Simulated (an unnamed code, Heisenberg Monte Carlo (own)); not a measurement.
# Ca3MnN3: the spin model worked by hand

Task: from a short table of exchange couplings for Ca3MnN3, derive the molecular field and what follows from it.

Calculated with the unnamed code; LDA with U = 3.2 eV on Mn d; plane-wave spin-polarised DFT, collinear, default PAW files, exchange couplings from one run's states.

In doubt: couplings from runs with rigid moments are approximate, which bears on exchange couplings and what follows from them.

## (1) Set-up

Symmetry: Cmcm, No. 63, orthorhombic system. The conventional cell has a = 8.365 Å, b = 10.221 Å, c = 5.020 Å, α = 90.00°, β = 90.00°, γ = 90.00°. Nearest to Ca lie 5 N at 2.41 to 2.75 Å. Nearest to Ca lie 5 N at 2.38 to 2.58 Å. Nearest to Mn lie 3 N at 1.78 to 1.79 Å. N has 1 Mn at 1.78 Å and 5 Ca at 2.48 to 2.75 Å nearest. N has 1 Mn at 1.79 Å and 5 Ca at 2.38 to 2.52 Å nearest. Farther neighbours and most contacts between anions are not listed.

## (2) The couplings

File input.yaml:

```yaml
crystal:
  lattice:
    - [4.18240966, -5.1105152, 0.0]
    - [4.18240966, 5.1105152, 0.0]
    - [0.0, 0.0, 5.01954311]
  atoms:
    - { symbol: Ca, position: [0.67140434, 0.90391259, 0.75] }
    - { symbol: Ca, position: [0.39238075, 0.60761925, 0.25] }
    - { symbol: Ca, position: [0.90391259, 0.67140434, 0.25] }
    - { symbol: Ca, position: [0.60761925, 0.39238075, 0.75] }
    - { symbol: Ca, position: [0.32859566, 0.09608741, 0.25] }
    - { symbol: Ca, position: [0.09608741, 0.32859566, 0.75] }
    - { symbol: Mn, position: [0.80057552, 0.19942448, 0.25], spin: 1.7 }
    - { symbol: Mn, position: [0.19942448, 0.80057552, 0.75], spin: -1.7 }
    - { symbol: "N", position: [0.68158012, 0.93352035, 0.25] }
    - { symbol: "N", position: [0.37441848, 0.62558152, 0.75] }
    - { symbol: "N", position: [0.62558152, 0.37441848, 0.25] }
    - { symbol: "N", position: [0.93352035, 0.68158012, 0.75] }
    - { symbol: "N", position: [0.31841988, 0.06647965, 0.75] }
    - { symbol: "N", position: [0.06647965, 0.31841988, 0.25] }
magnetization:
  spin_polarized: true
kpoints:
  mp_grid: { grid: [4, 4, 6] }
  band_path:
    path:
      - [0.0, 0.0, 0.0]
      - [0.5, -0.5, 0.0]
      - [0.5825582409, -0.4174417591, 0.0]
      - [0.4174417591, 0.4174417591, 0.0]
      - [0.0, 0.0, 0.0]
      - [0.0, 0.0, -0.5]
      - [0.4174417591, 0.4174417591, -0.5]
    npoints: 11
hamiltonian:
  xc: lda
  hubbard:
    sites: [{ species: Mn, l: d, u_eff: 3.2, starting_ns: occupation_matrices }]
scf:
  occupations: { method: fermi_dirac, width: 0.02 }
  lower_state_search: "off"
output:
  write_bands: true
  eigenstates:
    nscf_kmesh: { grid: [4, 4, 6] }
    top_band: c90
    exchange_couplings: { magnetic: [{ species: Mn }], moments: constrained }
checkpoint:
  read: ground.run
```

The run is started by

```bash
dft run input.yaml --threads 4 --pin off --max-ram 15360MiB --backend cpu --events-out ev --progress --plain --runs-dir out
```

Numbers of over 12 decimals in the logs are rounded to 6 here.

What it wrote:

```text
[...]
k-point 1 ↑: bands = [... 56 lower, 7.5863, 8.0170, 8.7813, 8.8700, 10.4400, 10.5357, 10.8455, 11.0834, ... 12 higher]
  k-point 2 ↑: bands = [... 56 lower, 7.4994, 8.1985, 8.6513, 8.7127, 10.3201, 10.3723, 10.4951, 11.2856, ... 12 higher]
  k-point 27 ↓: bands = [... 56 lower, 7.5196, 8.1200, 8.6284, 8.6788, 10.1119, 10.2605, 10.3492, 10.3551, ... 12 higher]
Occupation matrices written to <dir>
[key lines of the parts left out:]
SCF converged after 16 iterations
Magnetization: -0.0000 μB (60.0000 up, 60.0000 down)
Free energy (F): -20569.924968 eV
Fermi energy:    9.566963 eV
```

Elapsed: 7.7 min, on 4 threads of Arm Neoverse V1, shared host; peak memory 3 GiB.

This run about the antiferromagnetic state, at constrained moments, gave the couplings below. The convention is E = −Σ J_ij e_i·e_j over ordered pairs of unit vectors, so every pair counts twice and J > 0 favours parallel moments. The Mn atoms that carry the moments see the same couplings, so one of them stands for all; s is +1 for neighbours whose moment is parallel in this state and −1 for opposed ones.

```csv
distance (Å),neighbours z,s,J (meV)
4.79,2,-1,-2.03
4.99,4,-1,-1.65
5.02,2,+1,-0.298
6.60,4,+1,-0.277
6.64,2,-1,-2.37
8.29,8,+1,0.00528
8.36,2,+1,-0.366
```

Shells beyond 8.36 Å are left out: from this cut on the running sum stays, over the next shells, within 2.5 % of the sum out to 11.4 Å, so closeness to the program's value is partly built in; the exercise shows the formula.

## (3) The molecular field

Replace the neighbours of one spin by their thermal mean, ⟨e_j⟩ = s_j m ẑ. Since each pair enters the energy twice, the spin feels E = −h e_z with h = 2 J₀ m and J₀ = Σ z s J. A classical unit vector in this field has m = L(h/k_BT), and the Langevin function starts as L(x) ≈ x/3. A solution with m ≠ 0 first appears where 2 J₀/(3 k_BT) = 1.

| distance (Å) | z × s × J | term (meV) | running J₀ (meV) | 2 J₀/3k_B (K) |
| --- | --- | --- | --- | --- |
| 4.79 | 2 × (-1) × (-2.03) | 4.06 | 4.06 | 31.4 |
| 4.99 | 4 × (-1) × (-1.65) | 6.6 | 10.7 | 82.5 |
| 5.02 | 2 × (+1) × (-0.298) | -0.596 | 10.1 | 77.9 |
| 6.60 | 4 × (+1) × (-0.277) | -1.11 | 8.96 | 69.3 |
| 6.64 | 2 × (-1) × (-2.37) | 4.74 | 13.7 | 106 |
| 8.29 | 8 × (+1) × (0.00528) | 0.0422 | 13.7 | 106 |
| 8.36 | 2 × (+1) × (-0.366) | -0.732 | 13.0 | 101 |

With k_B = 0.08617 meV/K: T = 2 × 13.01 / (3 × 0.08617) = 101 K. The program, summing all shells, gives 103 K.

## (4) What came out

| Property | Result |
| --- | --- |
| J₀ from the table | 13.0 meV |
| mean-field temperature by hand | 101 K |
| mean-field temperature of the program | 103 K |

What this shows: The table gives J₀ = 13.0 meV and a mean-field temperature of 101 K, 2.2 % from the program's value. Summed by distance, the neighbours at 4.99 Å support the order most, with 6.6 meV. The negative terms, 3 of 7, work against the order and lower J₀ by 2.44 meV together. Fluctuations lower the estimate: 69.0 K by Tyablikov, 69.8 K by Monte Carlo (own code), smoothed heat-capacity peak and 76.7 K by its susceptibility peak, against 103 K in mean field.

**Limits.** In sibling runs with other settings (the kind of rotation and strain; 7 of 7 at rigid moments) the mean-field temperature, where this order stays the lowest by its couplings, runs from 72.1 to 150 K; it is not, or not firmly, in 1 (biaxial strain +4 % (normal to the conventional c)). This exercise is set only for crystals whose listed pairs give the program's mean-field value within 4 %, so that agreement is no test of the method. Temperatures are for classical spins of fixed length. Moments collapsed or turned in other starts, so a Heisenberg model is a rough guide here. The cell is a computed entry of a database, at its computed volume; whether it is the phase that this substance takes at low temperature was not checked, so the results belong to this structure alone. The program's own search for lower states was off in the run that this rests on.

[Logs and program files are shortened in this print: banners, set-up blocks, solver, clock and traceback lines can be left out without a mark of their own.]

[Logs are printed without paths, hosts, clocks, repeated set-up lines and the standing remarks that a program may print on its own settings, such as how far it seeks lower states.]

[Hosts, paths, dates, database ids (printed as entryN), source tags and the programs' standing remarks are cut or masked in the printed files.]

[Where a cell is said to come from a database of computed structures, the database is the Materials Project.]
